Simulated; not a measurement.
# The vacancy V_K in K2TiF6 (P-3m1) at charge +1, part 2 of 2

One charge state (+1) of a vacancy in K2TiF6 (P-3m1), run in a cell of 54 host atoms with 1 K taken out.

Plane-wave PAW DFT, PBEsol; relaxation and single points of a defect supercell at fixed charge in a uniform background.

So far: Starting point; Geometry, PBEsol.

### 3. Single point on the relaxed structure

Level of this step: plane-wave PAW DFT, PBEsol; single point of a charged defect supercell on the structure relaxed with PBEsol.

The relaxed structure is kept and the sampling changed to a 2×2×2 shifted mesh. This run also reports how far each state near the gap is spread, and the spin density at the nuclei.

The sampling is now a 2×2×2 shifted mesh.

File qp1_M2.point/input.yaml:

```yaml
crystal:
  checkpoint: "../qp1_M2.relax.run"
  host: checkpoint
total_charge: 1
basis:
  ecutwfc: 420
  xc_grid: 2
hamiltonian:
  xc: pbesol
kpoints:
  mp_grid: { grid: [2, 2, 2], shift: [0.5, 0.5, 0.5] }
magnetization:
  spin_polarized: true
  initial_magnetization: 2
  spin_locking: { lock_magnetization: hard }
scf:
  occupations: { method: fermi_dirac, width: 0.01 }
  max_iter: 100
output:
  forces: true
  eigenvalues: true
  charged_corrections:
    epsilon: [2.35, 2.35, 2.3]
    static_epsilon: [9.46, 9.46, 10.69]
    defect_position: [0.666667, 0.666667, 0.650094]
  eigenstates: { localisation: true }
  populations: true
  efg: {}
checkpoint:
  read: "../qp1_M2.relax.run"
  write: "../qp1_M2.point.run"
  compress: false
  write_wavefunctions: false
  write_every: 100000
```

The run is started by

```sh
$ dft run input.yaml --threads 4 --pin off --max-ram 7536MiB --backend cpu --events-out ev --progress --plain --runs-dir out
```

Numbers of over 12 decimals in the logs are rounded to 6 here.

The log of the run:

```text
[...]
crystal.checkpoint: the structure is that of <dir>, a `relax` run, at its step 7: its result, under pbesol at a charge of 1 e; 53 atoms read, 0 with a starting moment; crystal.structure_sha256 for this input is
[...]
Crystal: 53 atoms, lattice volume = 785.695 Å³
Basis set: ecut = 420 eV, 15427 PW (Γ), exchange–correlation on 144×144×128 points (8 copies of the dense FFT grid, shifted against one another)
Bands: 265, of which v1, the nominal top of the filled ones, is band 211 counted from 1 (210 counted from 0)
Symmetry: 1 space group operations
[...]
k-points: 4 of 8 (time reversal used)
[...]
Stability of the state it starts from, as read at its close in the collinear treatment: not read negative (Ritz values of 1 − χ₀K, real part plus size of imaginary part, from 1.2 to 1.7, by its mixing steps under no symmetry); [...]
Starting moments: Σ|m| = 2 μB on 53 of 53 sites; this step starts from the density that it was given
[...]
SCF iter   1: F=—  HF=-60405.933481 eV  |F-HF|=—  |Δ(HF+E_count)|=         —  Δρ=4.03e-3 (↑1.53e-5 ↓4.03e-3)  dr2=6.30e-2  dr2_m=2.94e-2  M=2.000 μB ∫|m|=2.275 μB  β_m=0.30  ethr=1.50e-5  ⟨swp⟩=5.8  Hψ=11862  notcnv=0
[...]
spin=Collinear: Kerker preconditioning applied to the charge; magnetization (m = ρ↑ − ρ↓) channel mixes plain (no charge-response kernel on spin).
SCF iter   2: F=—  HF=-60405.932818 eV  |F-HF|=—  |Δ(HF+E_count)|=   6.63e-4  Δρ=2.80e-3 (↑4.18e-4 ↓2.80e-3)  dr2=7.00e-2  dr2_m=1.32e-2  M=2.000 μB ∫|m|=2.275 μB  β_m=0.30  ethr=1.49e-5  ⟨swp⟩=2.0  Hψ=2546  notcnv=0
[...]
SCF iter  31: F=-60405.931068 eV  HF=-60405.931068 eV  |F-HF|=1.66e-9  |Δ(HF+E_count)|=  5.02e-10  Δρ=3.98e-7 (↑1.43e-7 ↓3.98e-7)  dr2=2.42e-9  dr2_m=3.30e-10  M=2.000 μB ∫|m|=2.272 μB  ethr=2.16e-12  ⟨swp⟩=3.0  Hψ=4023  notcnv=0
SCF 1 converged in 31 iterations: F = -60405.931068 eV  dr2 = 2.42e-9
[...]
SCF converged after 31 iterations
[...]
Magnetization: 2.0000 μB (212.0000 up, 210.0000 down)
Absolute magnetization: 2.2724 μB (∫|ρ↑−ρ↓|, with the PAW one-centre terms)
[...]
Per-site moments (μB) at R_I (Å): [(-0.000453969, 1.147280), (-0.00043242, 1.143482), (-0.000451224, 1.146557), [... 50 left out ...]
Free energy (F): -60405.931068 eV
[...]
Internal energy: -60405.907218 eV  (E = F + TS)
E sigma→0 (E₀):  -60405.919143 eV
Entropy (-TS):   -0.023850 eV (-0.450 meV/atom)
Fermi energy:    1.098264 (↑ 3.568518, ↓ 1.098264) eV
[...]
--- Forces (eV/Å), atoms counted from 1 ---
  atom   1  K     -0.00592346     0.00516612     0.00078408
  atom   2  K      0.00042777     0.00561925     0.00131496
  [... 12 atoms left out ...]
  atom  15  F      0.01285018    -0.01985978     0.01183920
  [... 21 atoms left out ...]
  atom  37  F     -0.00952247    -0.00547135     0.00602456
  [... 3 atoms left out ...]
  atom  41  F      0.01050504    -0.00652286     0.00674719
  [... 2 atoms left out ...]
  atom  44  F      0.00143253     0.00138788     0.00308307
  [... 1 atom left out ...]
  atom  46  F     -0.00985350    -0.00996529    -0.00770918
  atom  47  F      0.01019421    -0.00978712    -0.00767398
  [... 1 atom left out ...]
  atom  49  F     -0.00171681    -0.00038685    -0.00024118
  atom  50  F      0.00438685     0.01095402    -0.00719379
  atom  51  F     -0.00701965     0.01067882    -0.00863110
  atom  52  F     -0.00078280     0.00254169    -0.00080128
  [... 1 atom left out ...]
  max |Σ_I F_I| component: 1.75e-5 eV/Å
--- PAW observables at the nuclei: V_zz in 10²¹ V/m², potentials from the cell's mean, atoms counted from 1 ---
  [... 28 lines on atoms farther from the defect left out ...]
  atom  15  F  V_zz =    +3.100845   η = 0.0687   by run symmetry: allowed
            electrostatic potential = -734.792852 V   contact ρ = 3110.489999 e/Å³   contact ρ_s (e/Å³): all electrons +0.004609, valence +0.082127
  [... 42 lines on atoms farther from the defect left out ...]
  atom  37  F  V_zz =    +2.132938   η = 0.6147   by run symmetry: allowed
[...]
atom  41  F  V_zz =    +2.139515   η = 0.5772   by run symmetry: allowed
[...]
atom  44  F  V_zz =    +2.145230   η = 0.5191   by run symmetry: allowed
[...]
atom  46  F  V_zz =    +3.068722   η = 0.1459   by run symmetry: allowed
[...]
atom  47  F  V_zz =    +3.076682   η = 0.1233   by run symmetry: allowed
[...]
atom  49  F  V_zz =    +3.137921   η = 0.1763   by run symmetry: allowed
[...]
atom  50  F  V_zz =    +3.108767   η = 0.0900   by run symmetry: allowed
[...]
atom  51  F  V_zz =    +3.113663   η = 0.0894   by run symmetry: allowed
[...]
atom  52  F  V_zz =    +3.122076   η = 0.1646   by run symmetry: allowed
[...]
F Makov-Payne    = n/a  (the rows are of the electrons' constant alone; dft place-levels tells what screens the charge)
[...]
--- Band table (eV; the first three rows and the last of 8) ---
[...]
[... further k-points left out ...]
--- Löwdin populations: 53 sites ---
  site symbol       q [e]    m [muB]
     0      K      8.1741    -0.0011
     1      K      8.1739    -0.0011
  [... 12 atoms left out ...]
    14      F      7.4379     0.0459
  [... 21 atoms left out ...]
    36      F      7.4425     0.0579
  [... 3 atoms left out ...]
    40      F      7.4431     0.0581
  [... 2 atoms left out ...]
    43      F      7.4438     0.0556
  [... 1 atom left out ...]
    45      F      7.4406     0.0432
    46      F      7.4411     0.0429
  [... 1 atom left out ...]
    48      F      7.4401     0.0361
    49      F      7.4403     0.0390
    50      F      7.4406     0.0395
    51      F      7.4402     0.0374
  [... 1 atom left out ...]
  spilling = 0.002767 (of n_electrons = 422.000000)
```

Run time: 7.1 min. Hardware: 4 threads of Arm Neoverse N1, shared host; peak memory 4.2 GiB; 28 min of CPU time.

Under PBEsol at a 2×2×2 shifted mesh the largest force component on this structure is 0.07 eV/Å.

From eigenstates.tsv, first k-point; energies on the run's zero. The participation number counts the atoms that a state is spread over, of 53; bands count from 0.

| spin | band | energy (eV) | occupation | participation | largest share on | share |
| --- | --- | --- | --- | --- | --- | --- |
| down | 204 | 0.997 | 1.00 | 26.7 | F19 | 0.08 |
| down | 205 | 1.011 | 1.00 | 27.9 | F45 | 0.07 |
| down | 206 | 1.053 | 0.99 | 31.3 | F26 | 0.05 |
| down | 207 | 1.080 | 0.86 | 31.2 | F19 | 0.05 |
| down | 208 | 1.085 | 0.79 | 28.4 | F14 | 0.05 |
| down | 209 | 1.104 | 0.37 | 28.3 | F16 | 0.06 |
| down | 210 | 1.119 | 0.11 | 28.5 | F45 | 0.08 |
| down | 211 | 1.125 | 0.07 | 29.3 | F14 | 0.06 |
| down | 212 | 6.165 | 0.00 | 8.8 | Ti33 | 0.19 |
| down | 213 | 6.175 | 0.00 | 9.3 | Ti33 | 0.18 |
| down | 214 | 6.177 | 0.00 | 7.7 | Ti34 | 0.21 |
| up | 206 | 0.914 | 1.00 | 26.1 | F17 | 0.08 |
| up | 207 | 0.938 | 1.00 | 25.7 | F45 | 0.07 |
| up | 208 | 0.947 | 1.00 | 25.3 | F10 | 0.06 |
| up | 209 | 0.970 | 1.00 | 24.4 | F21 | 0.07 |
| up | 210 | 0.978 | 1.00 | 24.9 | F19 | 0.08 |
| up | 211 | 0.984 | 1.00 | 23.4 | F26 | 0.06 |
| up | 212 | 6.161 | 0.00 | 8.6 | Ti33 | 0.20 |
| up | 213 | 6.173 | 0.00 | 8.8 | Ti35 | 0.19 |
| up | 214 | 6.174 | 0.00 | 7.2 | Ti34 | 0.24 |
| up | 215 | 6.179 | 0.00 | 8.9 | Ti9 | 0.18 |
| up | 216 | 6.180 | 0.00 | 9.6 | Ti8 | 0.15 |

Valence electrons by atom (Löwdin), nearest atoms first, with the excess over far atoms of the same element, which can also hold differences between inequivalent host sites (the log counts sites from 0):

| atom | distance from the centre (Å) | electrons | excess |
| --- | --- | --- | --- |
| F41 | 2.89 | 7.443 | -0.015 |
| F37 | 2.89 | 7.443 | -0.016 |
| F44 | 2.91 | 7.444 | -0.015 |
| F47 | 2.97 | 7.441 | -0.017 |
| F51 | 2.97 | 7.441 | -0.018 |
| F50 | 2.97 | 7.440 | -0.018 |
| F46 | 2.98 | 7.441 | -0.018 |
| F49 | 2.98 | 7.440 | -0.018 |

The largest moments in the atoms' spheres: F12 0.09, F14 0.09, F10 0.09, F13 0.09, F16 0.08, F17 0.08 μB.

Contact couplings A = (2/3) μ0 ge μB gN μN ρs / (2S h), for each element's most abundant magnetic isotope:

| atom | isotope | distance from the centre (Å) | contact spin density (e/Å³) | A (MHz) |
| --- | --- | --- | --- | --- |
| F12 | 19F | 4.97 | 0.0159 | 4.9 |
| F14 | 19F | 4.98 | 0.0153 | 4.8 |
| F10 | 19F | 4.98 | 0.0142 | 4.4 |
| F13 | 19F | 4.99 | 0.0140 | 4.4 |
| F16 | 19F | 4.99 | 0.0131 | 4.1 |
| F45 | 19F | 4.88 | 0.0130 | 4.0 |
| F17 | 19F | 4.98 | 0.0128 | 4.0 |
| F53 | 19F | 4.88 | 0.0118 | 3.7 |
| F48 | 19F | 4.89 | 0.0115 | 3.6 |
| F23 | 19F | 5.21 | 0.00971 | 3.0 |

From the caveats of place-levels on the PBEsol run of this state at a 2×2×2 shifted mesh, each cut to its opening words:

- charge +1 (2 μB): it parts from the run at its places by a charge that spreads by about 3.6 Å along one vector (1.5 Å or more is wide), by its potential at epsilon [2.35, 2.35, [...]
- charge +1 (2 μB): a band-filling correction moves a carrier to the host's band edge, which changes its energy by -0.074 eV
- charge +1 (2 μB): its displacements don't fall off away from the defect: farther atoms stand 0.068 Å off the host's places

### 4. What came out

| Property | Result |
| --- | --- |
| charge | +1 |
| total moment | 2.00 μB, locked in the input |
| energy gained in the first finished relaxation of this state as set up | 0.77 eV, from the randomly displaced start |
| largest displacement from the ideal sites | 0.25 Å |
| atoms nearest to the centre | F 2.89, F 2.89, F 2.91, F 2.97, F 2.97, F 2.97, F 2.98, F 2.98, F 2.98 Å |
| states at the filling edge | filled in part |
| largest moment in an atom's sphere | 0.09 μB on F12; 3 others come within a tenth of that |

**Reading.** At charge +1 the cell relaxes by 0.77 eV from its start (a figure that depends in part on that start) in its first finished relaxation; after the last one (PBEsol) atoms stand up to 0.25 Å from the ideal sites. place-levels (PBEsol) holds charge +1 at 2 μB (lowest) and 0 μB (0.05 eV over the lowest), and puts (+1/0) at 0.00 eV (with band filling) above the valence top, with a gap of 5.01 eV. The energy fell by 0.774 eV from the randomly displaced start; against the sites as typed, K28 ends farthest off, by 0.25 Å, once the mean shift is taken out. Against a neutral run at the same places, place-levels reads the difference in charge as wide (3.56 Å where it is widest against the cell, wide from 1.48 Å); the carrier so read can be that of either run. Under PBEsol at a 2×2×2 shifted mesh, some levels at the filling edge are filled in part, under a smearing of 0.01 eV. Under PBEsol at a 2×2×2 shifted mesh, the place-levels run that reads this state adds a band-filling term of -0.07 eV, which it does where it finds carriers beyond a band edge of the host. Under PBEsol the spin or a carrier reads as spread out; as far as it is, those hyperfine couplings shrink as the cell grows and aren't those of a centre alone. Keep in mind: PBEsol makes the gap too small and tends to spread out bound carriers.

[Logs are printed without paths, hosts, clocks, repeated set-up lines and the standing remarks that a program may print on its own settings, such as how far it seeks lower states.]

[Hosts, paths, dates, database ids (printed as entryN), source tags and the programs' standing remarks are cut or masked in the printed files.]

[A defect's name tells the site on which it was built; relaxed atoms can leave that site.]

[For some hosts the program warned that the k-mesh of the response run may be too coarse for force constants and the static dielectric constant; such warnings are not shown here.]
